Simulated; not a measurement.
# Sensitivity of the G0W0 gap of AlAs (F-43m)

A base run on AlAs (F-43m), then changed inputs.

Calculated with an electronic-structure code; G0W0 on PBE, plane waves, PAW; PAW set soft_1.

## 1. The starting structure

It takes space group F-43m (No. 216, cubic). The conventional cell has a = 5.661 Å, b = 5.661 Å, c = 5.661 Å, α = 90.00°, β = 90.00°, γ = 90.00°. Al has 4 As at 2.45 Å nearest. As has 4 Al at 2.45 Å nearest. Farther neighbours are not listed.

The cell and positions come from the Crystallography Open Database and are kept as given unless a step says otherwise.

## 2. The base run: 6×6×6 mesh, 102 empty bands, screening to 100 eV, PAW set soft_1 files

Now the one-shot GW correction: screening in the RPA, then the self-energy of the levels asked for. This step takes PAW set soft_1 files.

input.yaml

```yaml
crystal:
  lattice:
    - [0.0, 2.8304, 2.8304]
    - [2.8304, 0.0, 2.8304]
    - [2.8304, 2.8304, 0.0]
  atoms:
    - { symbol: Al, position: [0.0, 0.0, 0.0] }
    - { symbol: As, position: [0.25, 0.25, 0.25] }
kpoints:
  mp_grid: { grid: [6, 6, 6] }
hamiltonian:
  xc: pbe
  pseudopotentials: { kind: paw, paw: { folder: soft_1 } }
scf:
  occupations: { method: fixed }
gw:
  n_empty_bands: 102
  ecut_chi: 100
  qp_bands: [v2, c2]
  qp_kpoints: band_edges
  screening: { model: contour_deformation }
```

Run with:

```
> dft run input.yaml --threads 3 --pin off --max-ram 92160MiB --backend cuda --events-out ev --progress --plain --runs-dir out --devices 1 --max-vram 13GiB
```

Numbers of over 12 decimals in the logs are rounded to 6 here.

The log of the run:

```text
GPUs: using 1 of 1 available (devices: 1).
Engine: dft, x86_64-unknown-linux-gnu
Pseudopotentials: kind: paw
Pseudopotential: Al, paw, valence charge 3, recommended cutoff 420 eV (normal), soft_1/Al.paw
Pseudopotential: As, paw, valence charge 15, recommended cutoff 420 eV (normal), soft_1/As.paw
Functional definition: PBE
  parameter kappa = 0.804
  parameter beta = 0.066725
  exchange = pbe_x(kappa = kappa, mu = beta*pi^2/3)
  correlation = pbe_c(beta = beta)
device memory: the entry about to start is reckoned to put 0.5 GiB on a device that reports 36.3 GiB free (of which the cap on the GPU budget leaves the run 13.0 GiB)
GPU FFT provider: cuFFT
GPU libraries: cuBLAS 13.8.2, cuFFT 12.4.0, cuSOLVER 12.3.4
Crystal: 2 atoms, lattice volume = 45.350 Å³
Basis set: ecut = 420 eV, 893 PW (Γ)
Bands: 13, of which v1, the nominal top of the filled ones, is band 9 counted from 1 (8 counted from 0)
Symmetry: 24 space group operations
Space group: F-43m (ITA 216), of the structure as read, at distance tolerance 3.6e-5 Å
k-points: 16 of 216 (time reversal used)
Non-local potential: Al, projectors of the file, l = 0: 2, l = 1: 2, l = 2: 1
Non-local potential: As, projectors of the file, l = 0: 2, l = 1: 2, l = 2: 3, l = 3: 1
PAW form: soft (Blöchl's): semilocal exchange-correlation on the pseudo side does not see the compensation charge
PAW one-centre angular grid: Al, 110 points (default); XC on 64 Gauss nodes
PAW one-centre angular grid: As, 590 points (default); XC on 64 Gauss nodes
Initial density: superposition of atomic densities (chi_scale 0.1, normalization cell, long waves kept (reshape's long-wave potential 0.00 eV rms))
Initial wavefunctions: pseudopotential atomic-orbital guess
GPU buffer pool allocated for 19683 grid points (all kernels)
GPU transforms: local potential and band sums: pruned to the plane-wave sphere, on 25×27×27
Functional: x = pbe(κ = 0.804, μ = 0.219515), c = pbe(β = 0.066725)
SCF iter   1: F=—  HF=-5394.730708 eV  |F-HF|=—  |Δ(HF+E_count)|=         —  Δρ=3.67e-2  dr2=6.87e-1  ethr=3.10e-3  ⟨swp⟩=4.0  Hψ=1075  notcnv=0  defer=24
preconditioner: auto → none  [insulator: Δε(μ)=1.808 eV  Ē_g=10.100 eV  n_scr=14 (ndim 8)  ℏωp=15.6 eV  f_vac=0.000  ε∞_Penn≈3.4]
SCF iter   2: F=—  HF=-5394.611257 eV  |F-HF|=—  |Δ(HF+E_count)|=   1.19e-1  Δρ=1.68e-2  dr2=9.56e-2  ethr=3.10e-3  ⟨swp⟩=2.1  Hψ=382  notcnv=0  defer=25
SCF iter   3: F=—  HF=-5394.602256 eV  |F-HF|=—  |Δ(HF+E_count)|=   9.00e-3  Δρ=4.20e-3  dr2=9.15e-3  ethr=5.31e-4  ⟨swp⟩=3.0  Hψ=390  notcnv=0  defer=26
SCF iter   4: F=—  HF=-5394.599574 eV  |F-HF|=—  |Δ(HF+E_count)|=   2.68e-3  Δρ=8.35e-4  dr2=1.65e-4  ethr=5.08e-5  ⟨swp⟩=2.0  Hψ=389  notcnv=0  defer=27
[...]
E_nonlocal   = -383.160172
  E_hartree    = 1295.267474
  E_xc         = -108.382181
  E_vxc        = -103.297438  (∫ρ·V_xc dr)
  E_paw        = -2482.983106  (= ΣΔE_a)
  E_vpaw       = -115.932888  (= ΣTr[D̂ρ^β])
  E_aug_tail   = -0.000005  (compensation charges beyond the density's cutoff)
  E_ewald      = -1456.336059
  E_smearing   = -0.000000  (= −TS)
  E_closure    = 0.000000  (closes the sum)
  Σ components = -5394.599630   (vs F -5394.599630, Δ=0.00e0)
--- Band table (eV; the first three rows and the last of 16) ---
  k-point 0: bands = [... 5 lower, -5.7466, 6.1150, 6.1150, 6.1150, 8.1705, 10.4150, 10.4150, 10.4150]
  k-point 1: bands = [... 5 lower, -5.4790, 4.0229, 5.8533, 5.8533, 8.9453, 10.8499, 10.8499, 11.3152]
  k-point 2: bands = [... 5 lower, -4.8022, 1.6315, 5.4545, 5.4545, 8.4900, 10.9857, 10.9857, 13.6177]
  k-point 15: bands = [... 5 lower, -3.7596, 0.9326, 3.1876, 3.4353, 9.2899, 10.2371, 13.2428, 13.9531]
--- G₀W₀: contour deformation, 7 samples at zero and on the imaginary axis and 2 off it, 216 q-points, 102 empty bands' worth ---
  eigenvalues of the whole cell's RPA ε∞ on this k-mesh (on a slab, of 1 + 4πα/V) = 10.1287, 10.1287, 10.1287; static W/v taken at q = 0 is 0.098730
  bands read: the sum over 111 bands ends inside a degenerate multiplet in 4 slots, whose members it reads at an even weight; the widest, k=0: bands 110 to 112 (counted from 1) at 2/3 each
  gw.qp_kpoints: band_edges: 9 of 16 stored k-points solved, in 1 pass; an edge of the gap read off the rows below is read off those points alone
    valence top: of the k-points left out ik 7 came nearest to being solved in a further pass, in band 9 (counted from 1, as in the quasiparticle table): it holds the edge there only if its correction is more favourable than any solved in that band by at least 0.877 eV; those differ by 0.113 eV
    conduction bottom: of the k-points left out ik 10 came nearest to being solved in a further pass, in band 10 (counted from 1, as in the quasiparticle table): it holds the edge there only if its correction is more favourable than any solved in that band by at least 0.657 eV; those differ by 0.406 eV
    ik  band        ε_KS         Σx   Σc(E_QP)       V_xc       Z   E_QP_lin       E_QP  E_QP is
     0     8      6.1150   -15.7604     1.2617   -13.9383  0.7703     5.5510     5.5545  root
     0     9      6.1150   -15.7604     1.2617   -13.9383  0.7703     5.5510     5.5545  root
     0    10      8.1705    -9.6608    -3.7830   -13.8774  0.7832     8.6061     8.6040  root
     0    11     10.4150    -6.6754    -4.2802   -11.2063  0.7642    10.6667    10.6657  root
     1     8      5.8533   -15.6525     1.3309   -13.7492  0.7680     5.2771     5.2810  root
     1     9      5.8533   -15.6525     1.3309   -13.7492  0.7680     5.2771     5.2810  root
     1    10      8.9453    -8.5108    -3.8966   -12.7489  0.7780     9.2883     9.2868  root
     1    11     10.8499    -6.6583    -4.4215   -11.3340  0.7580    11.1053    11.1041  root
[...]
12     8      3.9487   -15.3626     2.0720   -12.6169  0.7459     3.2665     3.2750  root
    12     9      3.9487   -15.3626     2.0720   -12.6169  0.7459     3.2665     3.2750  root
    12    10      7.5569    -5.5225    -3.5796    -9.1299  0.7895     7.5848     7.5848  root
    12    11      8.4168    -6.5275    -3.6609   -10.3137  0.7861     8.5422     8.5420  root
[key lines of the parts left out:]
SCF converged after 7 iterations
Free energy (F): -5394.599630 eV
Fermi energy:    6.114961 eV
```

Wall time 17 s (1 × NVIDIA H100 80GB HBM3 (shared by 6 runs) with 3 threads of AMD EPYC 7R13 (Zen 3), shared host); peak memory 1.1 GiB.

Numbers from this step:

```
bands summed                                 : 111
RPA ε∞ on this mesh (eigenvalues)            : 10.13, 10.13, 10.13
plane waves in the screening matrix          : 113
q-points in the mesh                         : 216
G0W0 gap on the mesh                         : 2.030 eV
k of the valence top                         : 0, 0, 0
k of the conduction bottom                   : 0, -0.5, -0.5
starting gap on the mesh                     : 1.442 eV
Z at the valence top                         : 0.7703
Z at the conduction bottom                   : 0.7895
least direct G0W0 gap on the computed points : 3.049 eV
```

The gap on the mesh goes from 1.44 eV to 2.03 eV, a correction of +0.59 eV. Between the two edge states, bare exchange in place of the xc potential would open the gap by 5.43 eV, and correlation takes back 4.84 eV.

## 3. Variant: potentials

Other atomic data (norm-conserving) test the pseudisation: the cutoff goes from 420 to 1142.88 eV, with the same valence electrons.

This step: G0W0 on PBE, plane waves, norm-conserving pseudopotentials.

input.yaml: that of step 2 with these lines changed.

```diff
@@ -12,3 +12,3 @@
   xc: pbe
-  pseudopotentials: { kind: paw, paw: { folder: soft_1 } }
+  pseudopotentials: { kind: nc }
 scf:
```

The log of the run:

```text
GPUs: using 1 of 1 available (devices: 1).
[...]
GPU FFT provider: cuFFT
GPU libraries: cuBLAS 13.8.2, cuFFT 12.4.0, cuSOLVER 12.3.4
Crystal: 2 atoms, lattice volume = 45.350 Å³
Basis set: ecut = 1142.878222 eV, 3943 PW (Γ)
Bands: 13, of which v1, the nominal top of the filled ones, is band 9 counted from 1 (8 counted from 0)
[... 1 set-up line as in the run before ...]
[...]
k-points: 16 of 216 (time reversal used)
[...]
GPU buffer pool allocated for 91125 grid points (all kernels)
[...]
SCF iter   1: F=—  HF=-3054.596803 eV  |F-HF|=—  |Δ(HF+E_count)|=         —  Δρ=3.70e-2  dr2=6.54e-1  ethr=3.10e-3  ⟨swp⟩=5.3  Hψ=1106  notcnv=0  defer=27
[...]
SCF iter   6: F=-3054.465655 eV  HF=-3054.465655 eV  |F-HF|=6.02e-9  |Δ(HF+E_count)|=   1.67e-6  Δρ=1.08e-5  dr2=3.81e-8  ethr=5.56e-10  ⟨swp⟩=6.8  Hψ=1087  notcnv=0
SCF 1 converged in 6 iterations: F = -3054.465655 eV  dr2 = 3.81e-8
[...]
0     8      6.5027   -15.7411     1.2594   -13.9377  0.7702     5.9553     5.9586  root
     0     9      6.5027   -15.7411     1.2594   -13.9377  0.7702     5.9553     5.9586  root
     0    10      8.5457    -9.6570    -3.7727   -13.8862  0.7832     9.0045     9.0022  root
     0    11     10.7979    -6.6969    -4.2820   -11.2373  0.7643    11.0574    11.0562  root
     1     8      6.2401   -15.6319     1.3290   -13.7458  0.7680     5.6794     5.6831  root
     1     9      6.2401   -15.6319     1.3290   -13.7458  0.7680     5.6794     5.6831  root
     1    10      9.3229    -8.5144    -3.8905   -12.7632  0.7780     9.6828     9.6812  root
     1    11     11.2341    -6.6804    -4.4241   -11.3679  0.7580    11.4987    11.4975  root
[...]
12     8      4.3320   -15.3325     2.0720   -12.5985  0.7458     3.6618     3.6701  root
    12     9      4.3320   -15.3325     2.0720   -12.5985  0.7458     3.6618     3.6701  root
    12    10      7.9421    -5.5230    -3.5821    -9.1438  0.7894     7.9808     7.9808  root
    12    11      8.8023    -6.5146    -3.6641   -10.3186  0.7861     8.9424     8.9421  root
[key lines of the parts left out:]
SCF converged after 6 iterations
Free energy (F): -3054.465655 eV
Fermi energy:    6.502730 eV
```

Elapsed: 18 s, on 1 × NVIDIA H100 80GB HBM3 (shared by 6 runs) with 3 threads; peak memory 1.2 GiB.

The G0W0 gap on the mesh is 2.022 eV.

Against the base:

```tsv
setting	base	variant
files	PAW set soft_1	norm-conserving
```

```tsv
quantity	variant	base
starting gap on the mesh	1.439	1.442
G0W0 gap on the mesh	2.022	2.030
least direct G0W0 gap on the computed points	3.044	3.049
Z at the valence top	0.770	0.770
Z at the conduction bottom	0.789	0.789
```

## 4. Variant: potentials

This step: G0W0 on PBE, plane waves, PAW.

input.yaml: that of step 3 with these lines changed.

```diff
@@ -12,3 +12,3 @@
   xc: pbe
-  pseudopotentials: { kind: nc }
+  pseudopotentials: { kind: paw, source: dft }
 scf:
```

The log of the run:

```text
GPUs: using 1 of 1 available (devices: 1).
[...]
GPU FFT provider: cuFFT
GPU libraries: cuBLAS 13.8.2, cuFFT 12.4.0, cuSOLVER 12.3.4
Crystal: 2 atoms, lattice volume = 45.350 Å³
Basis set: ecut = 900 eV, 2733 PW (Γ)
Bands: 17, of which v1, the nominal top of the filled ones, is band 13 counted from 1 (12 counted from 0)
[... 1 set-up line as in the run before ...]
[...]
k-points: 16 of 216 (time reversal used)
[...]
GPU buffer pool allocated for 64000 grid points (all kernels)
[...]
SCF iter   1: F=—  HF=-7288.387857 eV  |F-HF|=—  |Δ(HF+E_count)|=         —  Δρ=4.43e-2  dr2=6.52e-1  ethr=3.10e-3  ⟨swp⟩=5.0  Hψ=1274  notcnv=0  defer=22
[...]
SCF iter   7: F=-7288.219298 eV  HF=-7288.219298 eV  |F-HF|=1.95e-9  |Δ(HF+E_count)|=   3.09e-7  Δρ=3.99e-6  dr2=5.76e-9  ethr=3.85e-10  ⟨swp⟩=6.9  Hψ=1409  notcnv=0
SCF 1 converged in 7 iterations: F = -7288.219298 eV  dr2 = 5.76e-9
[...]
0    12      7.0865   -15.7615     1.2487   -13.9475  0.7712     6.5176     6.5212  root
     0    13      7.0865   -15.7615     1.2487   -13.9475  0.7712     6.5176     6.5212  root
     0    14      9.1382    -9.6198    -3.8282   -13.8349  0.7844     9.5268     9.5252  root
     0    15     11.3818    -6.6908    -4.3172   -11.2256  0.7657    11.6002    11.5994  root
     1    12      6.8240   -15.6559     1.3174   -13.7597  0.7690     6.2412     6.2451  root
     1    13      6.8240   -15.6559     1.3174   -13.7597  0.7690     6.2412     6.2451  root
     1    14      9.9122    -8.4870    -3.9398   -12.7267  0.7792    10.2133    10.2122  root
     1    15     11.8182    -6.6708    -4.4576   -11.3519  0.7596    12.0425    12.0416  root
[...]
12    12      4.9163   -15.3786     2.0597   -12.6350  0.7470     4.2236     4.2324  root
    12    13      4.9163   -15.3786     2.0597   -12.6350  0.7470     4.2236     4.2324  root
    12    14      8.5262    -5.5285    -3.6014    -9.1426  0.7904     8.5390     8.5390  root
    12    15      9.3861    -6.5086    -3.7048   -10.3078  0.7871     9.4806     9.4804  root
[key lines of the parts left out:]
SCF converged after 7 iterations
Free energy (F): -7288.219298 eV
Fermi energy:    7.086507 eV
```

Run time: 32 s. Hardware: 1 × NVIDIA H100 80GB HBM3 (shared by 6 runs) with 3 threads; peak memory 1.1 GiB; 46 s of CPU time.

The G0W0 gap on the mesh is 2.018 eV.

Against the base:

```tsv
setting	base	variant
files	PAW set soft_1	hard PAW
```

```tsv
quantity	variant	base
starting gap on the mesh	1.440	1.442
G0W0 gap on the mesh	2.018	2.030
least direct G0W0 gap on the computed points	3.004	3.049
Z at the valence top	0.771	0.770
Z at the conduction bottom	0.790	0.789
```

## 5. Variant: frequency model

A plasmon pole stands in for the full frequency dependence of the screening; this run shows what that costs in accuracy.

This step: G0W0 on PBE, plane waves, PAW; PAW set soft_1.

input.yaml, the sections that differ from step 4:

```yaml
hamiltonian:
  xc: pbe
  pseudopotentials: { kind: paw, paw: { folder: soft_1 } }
gw:
  n_empty_bands: 102
  ecut_chi: 100
  qp_bands: [v2, c2]
  qp_kpoints: band_edges
  screening: { model: godby_needs }
# crystal, kpoints, scf: as in step 4
```

The log of the run:

```text
GPUs: using 1 of 1 available (devices: 1).
[...]
GPU FFT provider: cuFFT
GPU libraries: cuBLAS 13.8.2, cuFFT 12.4.0, cuSOLVER 12.3.4
Crystal: 2 atoms, lattice volume = 45.350 Å³
Basis set: ecut = 420 eV, 893 PW (Γ)
Bands: 13, of which v1, the nominal top of the filled ones, is band 9 counted from 1 (8 counted from 0)
[... 1 set-up line as in the run before ...]
[...]
k-points: 16 of 216 (time reversal used)
[...]
GPU buffer pool allocated for 19683 grid points (all kernels)
[...]
SCF iter   1: F=—  HF=-5394.730708 eV  |F-HF|=—  |Δ(HF+E_count)|=         —  Δρ=3.67e-2  dr2=6.87e-1  ethr=3.10e-3  ⟨swp⟩=4.0  Hψ=1075  notcnv=0  defer=24
[...]
SCF iter   7: F=-5394.599630 eV  HF=-5394.599630 eV  |F-HF|=4.75e-10  |Δ(HF+E_count)|=   1.85e-7  Δρ=1.63e-6  dr2=1.32e-9  ethr=5.56e-10  ⟨swp⟩=4.6  Hψ=893  notcnv=0
SCF 1 converged in 7 iterations: F = -5394.599630 eV  dr2 = 1.32e-9
[...]
0     8      6.1150   -15.7604     1.2827   -13.9383  0.7812     5.5737     5.5756  root
     0     9      6.1150   -15.7604     1.2827   -13.9383  0.7812     5.5737     5.5756  root
     0    10      8.1705    -9.6608    -3.7750   -13.8774  0.7925     8.6134     8.6120  root
     0    11     10.4150    -6.6754    -4.2804   -11.2063  0.7817    10.6662    10.6655  root
     1     8      5.8533   -15.6525     1.3475   -13.7492  0.7798     5.2955     5.2976  root
     1     9      5.8533   -15.6525     1.3475   -13.7492  0.7798     5.2955     5.2976  root
     1    10      8.9453    -8.5108    -3.8944   -12.7489  0.7892     9.2899     9.2890  root
     1    11     10.8499    -6.6583    -4.4115   -11.3340  0.7790    11.1148    11.1141  root
[...]
12     8      3.9487   -15.3626     2.0488   -12.6169  0.7673     3.2476     3.2518  root
    12     9      3.9487   -15.3626     2.0488   -12.6169  0.7673     3.2476     3.2518  root
    12    10      7.5569    -5.5225    -3.6032    -9.1299  0.7990     7.5611     7.5611  root
    12    11      8.4168    -6.5275    -3.6793   -10.3137  0.7961     8.5238     8.5237  root
[key lines of the parts left out:]
SCF converged after 7 iterations
Free energy (F): -5394.599630 eV
Fermi energy:    6.114961 eV
```

Wall time 11 s (1 × NVIDIA H100 80GB HBM3 (shared by 6 runs) with 3 threads); peak memory 1.2 GiB; 15 s of CPU time.

The G0W0 gap on the mesh is 1.985 eV.

Against the base:

```tsv
setting	base	variant
frequency model	contour deformation	plasmon pole
```

```tsv
quantity	variant	base
starting gap on the mesh	1.442	1.442
G0W0 gap on the mesh	1.985	2.030
least direct G0W0 gap on the computed points	3.036	3.049
Z at the valence top	0.781	0.770
Z at the conduction bottom	0.799	0.789
```

## 6. Outcome

| Quantity | Value |
| --- | --- |
| base | 2.03 eV, 17 s |
| potentials | 2.02 eV, 18 s |
| potentials | 2.02 eV, 32 s |
| frequency model | 1.99 eV, 11 s |

**Reading.** Potentials: the gap moves by −0.01 eV (the plane-wave cutoff goes from 420 to 1142.88 eV). Potentials: the gap moves by −0.01 eV (the plane-wave cutoff goes from 420 to 900 eV). Frequency model: the gap moves by −0.04 eV. All runs here use a coarse mesh and modest cutoffs; they test settings and are not final values. The many-body steps are scalar-relativistic: spin-orbit coupling is not in them.

[Paths, hosts, dates, memory and timing lines, banners, echoed tables and standing remarks are left out of the program output.]

[Logs are printed without paths, hosts, clocks, repeated set-up lines and the standing remarks that a program may print on its own settings, such as how far it seeks lower states.]

[Runs of the session that timed out or met a known fault of the program may be left out.]

[Cells called generated may have been cut or substituted from an entry of the Crystallography Open Database or the Materials Project.]

[Hosts, paths, dates, database ids (printed as entryN), source tags and the programs' standing remarks are cut or masked in the printed files.]
